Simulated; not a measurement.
# SiC (P6_3mc): In_Si, q = +1

How does the lattice of SiC (P6_3mc) respond to In_Si at charge +1, and which states lie at the filling edge? The model is a cell of 108 host atoms with 1 Si taken out and 1 In put in.

Program: an electronic-structure code. Level of theory: plane-wave PAW DFT, r2SCAN; relaxation and single points of a defect supercell at fixed charge in a uniform background. Results are calculated unless marked as measured.

## Step 1: Set-up

The cell holds 108 atoms: 53 Si, 54 C and 1 In. Cell: a = 9.236 Å, b = 9.236 Å, c = 15.108 Å, α = 90.0°, β = 90.0°, γ = 120.0°. It derives from SiC (space group P6_3mc). Nearest the centre at fractional (0.667, 0.667, 0.500): In101 at 0.00 Å, C71 at 1.89 Å, C107 at 1.89 Å, C59 at 1.89 Å, C104 at 1.89 Å, Si77 at 3.08 Å, Si53 at 3.08 Å, Si5 at 3.08 Å. The cell carries charge +1.

The host's dielectric constants go in as inputs: (7.09, 7.09, 7.35) for the electrons alone, (10.43, 10.43, 10.95) with the ions, computed on the host (DFPT, PBEsol, on the r2SCAN cell), and a cell off the functional's own equilibrium shifts the ionic part.

The cell's shortest repeat is 9.2 Å.

Spin is on, and the cell's moment is fixed at 2 μB.

## Step 2: Geometry, r2SCAN

Each atom starts 0.05 Å or so off its site in a random direction: a symmetric start keeps its symmetry, and would miss off-centre moves and Jahn–Teller distortions. Forces are taken at one point at (¼, ¼, ¼). The cell holds 1 electron fewer than the neutral one, with a uniform background that keeps it neutral on the whole. The moment is locked at 2 μB to get this spin state; other moments, where tried, are runs of their own.

qp1_M2.relax/input.yaml reads:

```yaml
crystal:
  lattice:
    - [3.07866498, 0.0, 0.0]
    - [-1.53933249, 2.66620208, 0.0]
    - [0.0, 0.0, 15.1078644]
  atoms:
    - { symbol: Si, position: [0.33333333, 0.66666667, 0.8329854] }
    - { symbol: Si, position: [0.66666667, 0.33333333, 0.3329854] }
    - { symbol: Si, position: [0.66666667, 0.33333333, 0.66650102] }
    - { symbol: Si, position: [0.33333333, 0.66666667, 0.16650102] }
    - { symbol: Si, position: [0.0, 0.0, 0.49972248] }
    - { symbol: Si, position: [0.0, 0.0, 0.99972248] }
    - { symbol: C, position: [0.0, 0.0, 0.87436694] }
    - { symbol: C, position: [0.0, 0.0, 0.37436694] }
    - { symbol: C, position: [0.33333333, 0.66666667, 0.70799668] }
    - { symbol: C, position: [0.66666667, 0.33333333, 0.20799668] }
    - { symbol: C, position: [0.66666667, 0.33333333, 0.54152848] }
    - { symbol: C, position: [0.33333333, 0.66666667, 0.04152848] }
  supercell: [3, 3, 1]
  defects: [{ substitution: { at: 100, symbol: In } }]
total_charge: 1
basis:
  ecutwfc: 500
  xc_grid: 2
hamiltonian:
  xc: r2scan
  pseudopotentials: { kind: paw, paw: { folder: soft_1 } }
kpoints:
  mp_grid: { grid: [1, 1, 1], shift: [0.25, 0.25, 0.25] }
magnetization:
  spin_polarized: true
  initial_magnetization: 2
  spin_locking: { lock_magnetization: hard }
scf:
  occupations: { method: fixed }
  max_iter: 100
output:
  forces: true
  charged_corrections:
    epsilon: [7.09, 7.09, 7.35]
    static_epsilon: [10.43, 10.43, 10.95]
relax:
  f_tol: 0.02
  max_steps: 80
  random_displacement: { amplitude: 0.05, seed: 404 }
checkpoint:
  write: "../qp1_M2.relax.run"
  compress: false
  write_wavefunctions: true
  write_every: 100000
```

Command:

```
dft run input.yaml --threads 4 --pin off --max-ram 15073MiB --backend cpu --events-out ev --progress --plain --runs-dir out
```

Numbers of over 12 decimals in the logs are rounded to 6 here.

Output:

```text
[... repeated set-up lines and file paths are left out, and long positions are rounded to six places ...]
Warning: This run holds its total moment fixed (magnetization.spin_locking.lock_magnetization: hard) and mixes its density by anderson or broyden (scf.mixing.algorithm, typed or taken by auto). [...]
Engine: dft, aarch64-unknown-linux-gnu
Pseudopotentials: kind: paw
Pseudopotential: Si, paw, valence charge 4, recommended cutoff 500 eV (meta_gga), soft_1/Si.paw
Pseudopotential: C, paw, valence charge 4, recommended cutoff 500 eV (meta_gga), soft_1/C.paw
Pseudopotential: In, paw, valence charge 13, recommended cutoff 500 eV (meta_gga), soft_1/In.paw
Functional definition: r2SCAN
  parameter k0 = 0.174
  parameter k1 = 0.065
  parameter a1 = 4.9479
  exchange = r2scan_x(k0 = k0, k1 = k1, a1 = a1)
  correlation = r2scan_c
Crystal: 108 atoms, lattice volume = 1116.095 Å³
Basis set: ecut = 500 eV, 28399 PW (Γ), exchange–correlation on 144×144×240 points (8 copies of the dense FFT grid, shifted against one another)
Bands: 329, of which v1, the nominal top of the filled ones, is band 220 counted from 1 (219 counted from 0)
Symmetry: 1 space group operations
k-points: 1
Non-local potential: Si, projectors of the file, l = 0: 2, l = 1: 2, l = 2: 1
Non-local potential: C, projectors of the file, l = 0: 2, l = 1: 2, l = 2: 1
Non-local potential: In, projectors of the file, l = 0: 2, l = 1: 2, l = 2: 2, l = 3: 1
PAW form: soft (Blöchl's): semilocal exchange-correlation on the pseudo side does not see the compensation charge
PAW frozen core: Si, regenerated for the run's functional (the file was generated under x = pbe(κ = 0.804, μ = 0.219515), c = pbe(β = 0.066725))
PAW frozen core: C, regenerated for the run's functional (the file was generated under x = pbe(κ = 0.804, μ = 0.219515), c = pbe(β = 0.066725))
PAW frozen core: In, regenerated for the run's functional (the file was generated under x = pbe(κ = 0.804, μ = 0.219515), c = pbe(β = 0.066725))
PAW one-centre angular grid: Si, 302 points (default); XC on 160 Gauss nodes
PAW one-centre angular grid: C, 302 points (default); XC on 219 of its mesh's 2255 points in the sphere
PAW one-centre angular grid: In, 590 points (default); XC on 160 Gauss nodes
Initial density: superposition of atomic densities (chi_scale 0.1, normalization cell, long waves kept (reshape's long-wave potential 0.35 eV rms))
Starting moments: Σ|m| = 2 μB on 108 of 108 sites
Initial wavefunctions: pseudopotential atomic-orbital guess
Functional: x = r2scan, c = r2scan; τ floored in thin density (d = 2e-4 eV/Å³)
SCF iter   1: F=—  HF=-53183.134174 eV  |F-HF|=—  |Δ(HF+E_count)|=         —  Δρ=7.29e-2 (↑7.29e-2 ↓7.15e-2)  dr2=3.00e2  dr2_τ=7.49e0  dr2_m=4.62e-2  M=2.000 μB ∫|m|=2.006 μB  β_m=1.20  ethr=3.10e-3  ⟨swp⟩=5.0  Hψ=2240  notcnv=0  defer=212
preconditioner: auto → Resta (q_TF=auto, 2.336 Å⁻¹)  ε∞=3.8  [insulator: Δε(μ)=0.110 eV  Ē_g=13.891 eV  n_scr=244 (ndim 8)  ℏωp=23.3 eV  f_vac=0.000  ε∞_Penn≈3.8]
spin=Collinear: Resta preconditioning applied to the charge; magnetization (m = ρ↑ − ρ↓) channel mixes plain (no charge-response kernel on spin).
SCF iter   2: F=—  HF=-53124.441946 eV  |F-HF|=—  |Δ(HF+E_count)|=    5.87e1  Δρ=4.21e-2 (↑4.21e-2 ↓4.17e-2)  dr2=9.52e1  dr2_τ=4.06e-1  dr2_m=4.13e-2  M=2.000 μB ∫|m|=2.320 μB  β_m=1.20  ethr=3.10e-3  ⟨swp⟩=3.0  Hψ=1125  notcnv=0  defer=212  κ⁻¹=1.0e0(r=1)
SCF iter   3: F=—  HF=-53107.000287 eV  |F-HF|=—  |Δ(HF+E_count)|=    1.74e1  Δρ=1.68e-2 (↑1.62e-2 ↓1.68e-2)  dr2=9.98e0  dr2_τ=4.06e-2  dr2_m=3.74e-2  M=2.000 μB ∫|m|=2.305 μB  β_m=1.20  ethr=3.10e-3  ⟨swp⟩=3.5  Hψ=906  notcnv=0  defer=213  κ⁻¹=6.3e-2(r=2)
SCF iter   4: F=—  HF=-53107.515968 eV  |F-HF|=—  |Δ(HF+E_count)|=   5.16e-1  Δρ=1.07e-2 (↑1.07e-2 ↓1.06e-2)  dr2=3.07e0  dr2_τ=1.73e-2  dr2_m=6.30e-3  M=2.000 μB ∫|m|=2.199 μB  β_m=1.20  ethr=2.27e-3  ⟨swp⟩=3.0  Hψ=1009  notcnv=0  defer=214  κ⁻¹=1.3e-2(r=3)
SCF iter   5: F=—  HF=-53107.997758 eV  |F-HF|=—  |Δ(HF+E_count)|=   4.82e-1  Δρ=5.40e-3 (↑5.00e-3 ↓5.40e-3)  dr2=1.04e0  dr2_τ=4.97e-3  dr2_m=8.24e-3  M=2.000 μB ∫|m|=2.247 μB  β_m=1.20  ethr=6.97e-4  ⟨swp⟩=2.0  Hψ=456  notcnv=0  defer=214  κ⁻¹=8.4e-4(r=4)
SCF iter   6: F=—  HF=-53108.058690 eV  |F-HF|=—  |Δ(HF+E_count)|=   6.09e-2  Δρ=3.51e-3 (↑2.88e-3 ↓3.51e-3)  dr2=3.96e-1  dr2_τ=4.58e-3  dr2_m=1.79e-2  M=2.000 μB ∫|m|=2.276 μB  β_m=1.20  ethr=2.35e-4  ⟨swp⟩=3.0  Hψ=836  notcnv=0  defer=214  κ⁻¹=6.0e-4(r=5)
SCF iter   7: F=—  HF=-53108.093903 eV  |F-HF|=—  |Δ(HF+E_count)|=   3.52e-2  Δρ=8.06e-4 (↑6.38e-4 ↓8.06e-4)  dr2=2.38e-2  dr2_τ=2.82e-4  dr2_m=1.10e-3  M=2.000 μB ∫|m|=2.270 μB  β_m=1.20  ethr=9.00e-5  ⟨swp⟩=3.0  Hψ=841  notcnv=0  defer=214  κ⁻¹=1.7e-4(r=6)
SCF iter   8: F=—  HF=-53108.096209 eV  |F-HF|=—  |Δ(HF+E_count)|=   2.31e-3  Δρ=4.72e-4 (↑4.72e-4 ↓4.70e-4)  dr2=5.16e-3  dr2_τ=4.16e-5  dr2_m=2.73e-5  M=2.000 μB ∫|m|=2.248 μB  β_m=1.20  ethr=5.42e-6  ⟨swp⟩=2.5  Hψ=948  notcnv=0  defer=214  κ⁻¹=9.0e-6(r=7)
SCF iter   9: F=—  HF=-53108.097374 eV  |F-HF|=—  |Δ(HF+E_count)|=   1.16e-3  Δρ=1.63e-4 (↑1.63e-4 ↓1.62e-4)  dr2=8.60e-4  dr2_τ=7.54e-6  dr2_m=3.42e-5  M=2.000 μB ∫|m|=2.236 μB  β_m=1.20  ethr=1.17e-6  ⟨swp⟩=2.0  Hψ=995  notcnv=0  defer=214  κ⁻¹=2.4e-6(r=8)
SCF iter  10: F=—  HF=-53108.097709 eV  |F-HF|=—  |Δ(HF+E_count)|=   3.35e-4  Δρ=7.61e-5 (↑6.56e-5 ↓7.61e-5)  dr2=1.55e-4  dr2_τ=1.85e-6  dr2_m=8.45e-6  M=2.000 μB ∫|m|=2.240 μB  β_m=1.20  ethr=1.95e-7  ⟨swp⟩=2.0  Hψ=835  notcnv=0  defer=214  κ⁻¹=1.8e-6(r=8)
SCF iter  11: F=—  HF=-53108.097780 eV  |F-HF|=—  |Δ(HF+E_count)|=   7.13e-5  Δρ=2.08e-5 (↑2.07e-5 ↓2.08e-5)  dr2=1.48e-5  dr2_τ=1.17e-7  dr2_m=5.42e-7  M=2.000 μB ∫|m|=2.244 μB  β_m=1.20  ethr=3.53e-8  ⟨swp⟩=2.0  Hψ=892  notcnv=0  defer=214  κ⁻¹=3.0e-6(r=8)
SCF iter  12: F=-53108.097776 eV  HF=-53108.097779 eV  |F-HF|=3.36e-6  |Δ(HF+E_count)|=   9.16e-7  Δρ=1.29e-5 (↑1.28e-5 ↓1.29e-5)  dr2=5.18e-6  dr2_τ=3.17e-8  dr2_m=1.80e-8  M=2.000 μB ∫|m|=2.244 μB  ethr=2.27e-9  ⟨swp⟩=3.5  Hψ=1540  notcnv=0
SCF 1 converged in 12 iterations: F = -53108.097776 eV  dr2 = 5.18e-6
  greatest PAW one-centre occupation: 0.983 electrons in one spin orbital (limit 2), on the In atom at site 100 (counted from 0), in its partial waves of l = 2
relax step   1: F+E_penalty+E_count = -53108.09777554 eV  Δ(F+E_penalty+E_count) = +0.000e0 eV  max|allowed force component| = 7.140e0 eV/Å  Δτ_max = 0.0000 Å  (12 SCF iters, dr2 threshold 1.00e-5 eV, accepted)
[... the SCF cycles and remarks between the steps are left out from here to the last step ...]
relax step   2: F+E_penalty+E_count = -53112.78649470 eV  Δ(F+E_penalty+E_count) = -4.689e0 eV  max|allowed force component| = 1.878e0 eV/Å  Δτ_max = 0.1769 Å  (9 SCF iters, dr2 threshold 1.00e-4 eV, accepted)
relax step   3: F+E_penalty+E_count = -53113.75077480 eV  Δ(F+E_penalty+E_count) = -9.643e-1 eV  max|allowed force component| = 6.267e-1 eV/Å  Δτ_max = 0.0867 Å  (8 SCF iters, dr2 threshold 1.00e-4 eV, accepted)
relax step   4: F+E_penalty+E_count = -53113.69033471 eV  Δ(F+E_penalty+E_count) = +6.044e-2 eV  max|allowed force component| = 7.867e-1 eV/Å  Δτ_max = 0.0873 Å  (9 SCF iters, dr2 threshold 2.72e-5 eV, rejected (line search))
relax step   5: F+E_penalty+E_count = -53113.78454636 eV  Δ(F+E_penalty+E_count) = -3.377e-2 eV  max|allowed force component| = 8.387e-2 eV/Å  Δτ_max = 0.0434 Å  (12 SCF iters, accepted)
relax step   6: F+E_penalty+E_count = -53113.78577356 eV  Δ(F+E_penalty+E_count) = -1.227e-3 eV  max|allowed force component| = 1.136e-2 eV/Å  Δτ_max = 0.0108 Å  (8 SCF iters, dr2 threshold 4.40e-7 eV, accepted)
iter 1 solved again at ethr=1.72e-11 eV; its pass at ethr=3.10e-3 eV (dr2=7.57e-8 eV) is discarded
SCF iter   1: F=—  HF=-53113.785774 eV  |F-HF|=—  |Δ(HF+E_count)|=         —  Δρ=1.50e-6 (↑1.33e-6 ↓1.50e-6)  dr2=7.56e-8  dr2_τ=5.00e-10  dr2_m=1.96e-9  M=2.000 μB ∫|m|=2.255 μB  β_m=1.20  ethr=1.72e-11  ⟨swp⟩=1.0  Hψ=1482  notcnv=0  defer=206
SCF iter   2: F=-53113.785774 eV  HF=-53113.785774 eV  |F-HF|=1.10e-8  |Δ(HF+E_count)|=   1.62e-8  Δρ=1.01e-6 (↑9.62e-7 ↓1.01e-6)  dr2=3.48e-8  dr2_τ=1.82e-10  dr2_m=1.95e-10  M=2.000 μB ∫|m|=2.255 μB  ethr=1.72e-11  ⟨swp⟩=2.0  Hψ=1751  notcnv=0
SCF 7 converged in 2 iterations: F = -53113.785774 eV  dr2 = 3.48e-8
relax step   7: F+E_penalty+E_count = -53113.78577358 eV  Δ(F+E_penalty+E_count) = -1.938e-8 eV  max|allowed force component| = 1.134e-2 eV/Å  Δτ_max = 0.0000 Å  (2 SCF iters, accepted)
NSCF: frozen V_eff on 1 k-points
the band table was solved once a step of the walk had ended and its energy, with any forces and stress, was formed, with the checks that follow a solve (3487 applications of the Hamiltonian). They found nothing against the state; [...]
iter 1 solved again at ethr=7.91e-12 eV; its pass at ethr=3.10e-3 eV (dr2=3.48e-8 eV) is discarded
SCF iter   1: F=—  HF=-53113.785774 eV  |F-HF|=—  |Δ(HF+E_count)|=         —  Δρ=1.01e-6 (↑9.62e-7 ↓1.01e-6)  dr2=3.47e-8  dr2_τ=1.82e-10  dr2_m=1.96e-10  M=2.000 μB ∫|m|=2.255 μB  β_m=1.20  ethr=7.91e-12  ⟨swp⟩=1.0  Hψ=1830  notcnv=0
SCF iter   2: F=-53113.785774 eV  HF=-53113.785774 eV  |F-HF|=1.02e-8  |Δ(HF+E_count)|=   8.48e-9  Δρ=7.24e-7 (↑7.18e-7 ↓7.24e-7)  dr2=1.61e-8  dr2_τ=9.22e-11  dr2_m=1.86e-11  M=2.000 μB ∫|m|=2.255 μB  ethr=7.88e-12  ⟨swp⟩=2.5  Hψ=1140  notcnv=0
SCF 8 converged in 2 iterations: F = -53113.785774 eV  dr2 = 1.61e-8
NSCF: frozen V_eff on 1 k-points
the band table was solved once a step of the walk had ended and its energy, with any forces and stress, was formed, with the checks that follow a solve (2139 applications of the Hamiltonian). They found nothing against the state; [...]
SCF converged after 2 iterations
Stability not checked: this state was not tested for a lower state beside it, because the mixer in use, unlike msr1, does not test its closes by its own steps (another_mixer; see scf.mixing.algorithm and scf.lower_state_search)
Magnetization: 2.0000 μB (221.0000 up, 219.0000 down)
Absolute magnetization: 2.2620 μB (∫|ρ↑−ρ↓|, with the PAW one-centre terms)
Spin contamination: 0.0079 ħ² per cell (⟨S²⟩ above its minimum at these occupations)
Per-site moments (μB) at R_I (Å): [(7.441013194955653e-5, 0.775568), (-0.00047482, 0.776426), (-0.000666914, 0.776185), [... 105 left out ...]
Free energy (F): -53113.785774 eV
Harris-Foulkes:  -53113.785774 eV  (|F-HF|=1.02e-8)
Internal energy: -53113.785774 eV  (E = F + TS)
E sigma→0 (E₀):  -53113.785774 eV
Fermi energy:    9.272098 (↑ 9.272098, ↓ 9.180894) eV
--- Per-component energies (eV) ---
  E_band       = 1365.453550
  E_kinetic    = 7381.085341
  E_local      = -6455.637079  (includes V_loc(G=0)·N_el)
  E_nonlocal   = 2688.074031
  E_hartree    = 2319.665926
  E_xc         = -5549.727103
  E_vxc        = -6395.333542  (∫ρ·V_xc dr)
  E_paw        = -37192.457513  (= ΣΔE_a)
  E_vpaw       = -791.799715  (= ΣTr[D̂ρ^β])
  E_aug_tail   = 0.000727  (compensation charges beyond the density's cutoff)
  E_vtau       = 299.731251  (kinetic-family band-sum trace: ∫τ·v_τ [+ j·A + Jᵃ·Aᵃ] dr)
  E_ewald      = -16300.366909
  E_core_change = -4.423194  (= ΣΔE_core)
  E_smearing   = -0.000000  (= −TS)
  E_closure    = 0.000000  (closes the sum)
  E_deformation_potential = 18.228763  (in the stress; not in F)
  Σ components = -53113.785774   (vs F -53113.785774, Δ=0.00e0)
--- Forces (eV/Å), atoms counted from 1 ---
  atom   1  Si    -0.00051472    -0.00090122    -0.00004950
  atom   2  Si     0.00234417     0.00012031     0.00659922
  [... 2 atoms left out ...]
  atom   5  Si     0.00280822    -0.00752939     0.00253068
  [... 47 atoms left out ...]
  atom  53  Si     0.00126643     0.00088847     0.00114988
  [... 5 atoms left out ...]
  atom  59  C     -0.00177350    -0.01039885     0.00251690
  [... 5 atoms left out ...]
  atom  65  Si    -0.00656443     0.00593275     0.00318274
  [... 5 atoms left out ...]
  atom  71  C      0.00390209     0.00210644     0.00263484
  [... 5 atoms left out ...]
  atom  77  Si    -0.00461319    -0.00494125     0.00412931
  [... 11 atoms left out ...]
  atom  89  Si     0.00580974    -0.00013636     0.00187369
  [... 11 atoms left out ...]
  atom 101  In     0.01134557    -0.00322371    -0.00217175
  [... 2 atoms left out ...]
  atom 104  C     -0.00403997     0.00227529    -0.00280596
  [... 2 atoms left out ...]
  atom 107  C     -0.00235853     0.00276691     0.00322919
  [... 1 atom left out ...]
  max |Σ_I F_I| component: 4.95e-2 eV/Å
--- Charged-cell corrections in eV (Makov–Payne, q = +1.000 e, ε = [10.430, 10.430, 10.950]) ---
  F (periodic)     = -53113.785774  (uncorrected; the corrections below are reported, never added to it)
  E_corr1          = +0.166523  (monopole, q²α_M/2ε̄L, of the cell on which ε is isotropic)
  F Makov-Payne    = -53113.619251  (F + E_corr1; no measured alignment; for a localised charge, not one spread in a band: unchecked)
  no potential alignment in this run, which stands beside a crystal: run the host's input off dft write-host-input, and read the two finished runs by dft place-levels (neither reads a slab, a wire or a sheet, whose cell leaves a vacuum)
--- Band table (eV) ---
  k-point 0 ↑: bands = ["-6.3362", "-6.0675", "-5.8877", "-5.8284", [... 321 left out ...] "18.2615", "18.3073", "18.3302", "18.3565"]
  k-point 0 ↓: bands = ["-6.3036", "-6.0339", "-5.8506", "-5.7876", [... 321 left out ...] "18.2797", "18.3245", "18.3498", "18.3776"]
--- Relaxed structure (7 steps of the walk, 6 accepted, 0 SCFs on fresh bases) ---
  F+E_penalty+E_count = -53113.78577358 eV   max|allowed force component| = 1.134e-2 eV/Å
  atoms:
    - { symbol: Si, position: [0.111766, 0.221701, 0.833196] }
    - { symbol: Si, position: [0.221735, 0.111125, 0.332377] }
    [... 2 atoms left out ...]
    - { symbol: Si, position: [0.003728, 0.003110, 0.499965] }
    [... 47 atoms left out ...]
    - { symbol: Si, position: [0.329575, 0.329304, 0.499756] }
    [... 5 atoms left out ...]
    - { symbol: C, position: [0.539622, 0.417150, 0.546391] }
    [... 5 atoms left out ...]
    - { symbol: Si, position: [0.328762, 0.665666, 0.499348] }
    [... 5 atoms left out ...]
    - { symbol: C, position: [0.540438, 0.792665, 0.547536] }
    [... 5 atoms left out ...]
    - { symbol: Si, position: [0.667857, 0.004470, 0.499277] }
    [... 11 atoms left out ...]
    - { symbol: Si, position: [0.666022, 0.331222, 0.499365] }
    [... 11 atoms left out ...]
    - { symbol: In, position: [0.667681, 0.666414, 0.499651] }
    [... 2 atoms left out ...]
    - { symbol: C, position: [0.665604, 0.666565, 0.357482] }
    [... 2 atoms left out ...]
    - { symbol: C, position: [0.915139, 0.793277, 0.546603] }
    [... 1 atom left out ...]
```

Elapsed: 9.5 min, on 4 threads of Arm Neoverse V1, shared host; peak memory 5.4 GiB; 37 min of CPU time.

Relaxation path:

```csv
step,energy less that of the first step (eV),largest force component (eV/Å)
1,0.0000,7.1401
2,-4.6887,1.8778
3,-5.6530,0.6267
4,-5.5926,0.7867
5,-5.6868,0.0839
6,-5.6880,0.0114
7,-5.6880,0.0113
```

Relaxation step 4 was tried and not accepted.

The atoms that moved most (Å, from the sites as typed, ahead of the random displacement):

```csv
atom,dx,dy,dz,length
C71,-0.209,0.119,0.090,0.257
C104,-0.010,-0.001,-0.256,0.256
C59,-0.022,-0.218,0.073,0.231
C107,0.170,0.124,0.076,0.224
Si50,-0.013,-0.031,-0.047,0.058
Si62,-0.037,0.019,-0.040,0.057
Si63,-0.015,0.012,0.052,0.055
Si98,0.020,0.023,-0.042,0.052
```

The largest force component ends at 0.0113 eV/Å, within the tolerance of 0.02 eV/Å. The energy fell by 5.69 eV, counted from the randomly displaced start.

Neighbours of In101 at the end:

```csv
atom,distance (Å)
C107,2.103
C59,2.115
C104,2.148
C71,2.153
Si29,3.082
Si89,3.088
Si5,3.107
Si53,3.118
Si77,3.121
Si65,3.127
Si51,3.127
Si99,3.128
Si98,3.128
Si50,3.137
Si62,3.143
Si63,3.144
```

(Continued in part 2 of 2.)

[Logs are printed without paths, hosts, clocks, repeated set-up lines and the standing remarks that a program may print on its own settings, such as how far it seeks lower states.]

[Hosts, paths, dates, database ids (printed as entryN), source tags and the programs' standing remarks are cut or masked in the printed files.]

[A defect's name tells the site on which it was built; relaxed atoms can leave that site.]

[For some hosts the program warned that the k-mesh of the response run may be too coarse for force constants and the static dielectric constant; such warnings are not shown here.]
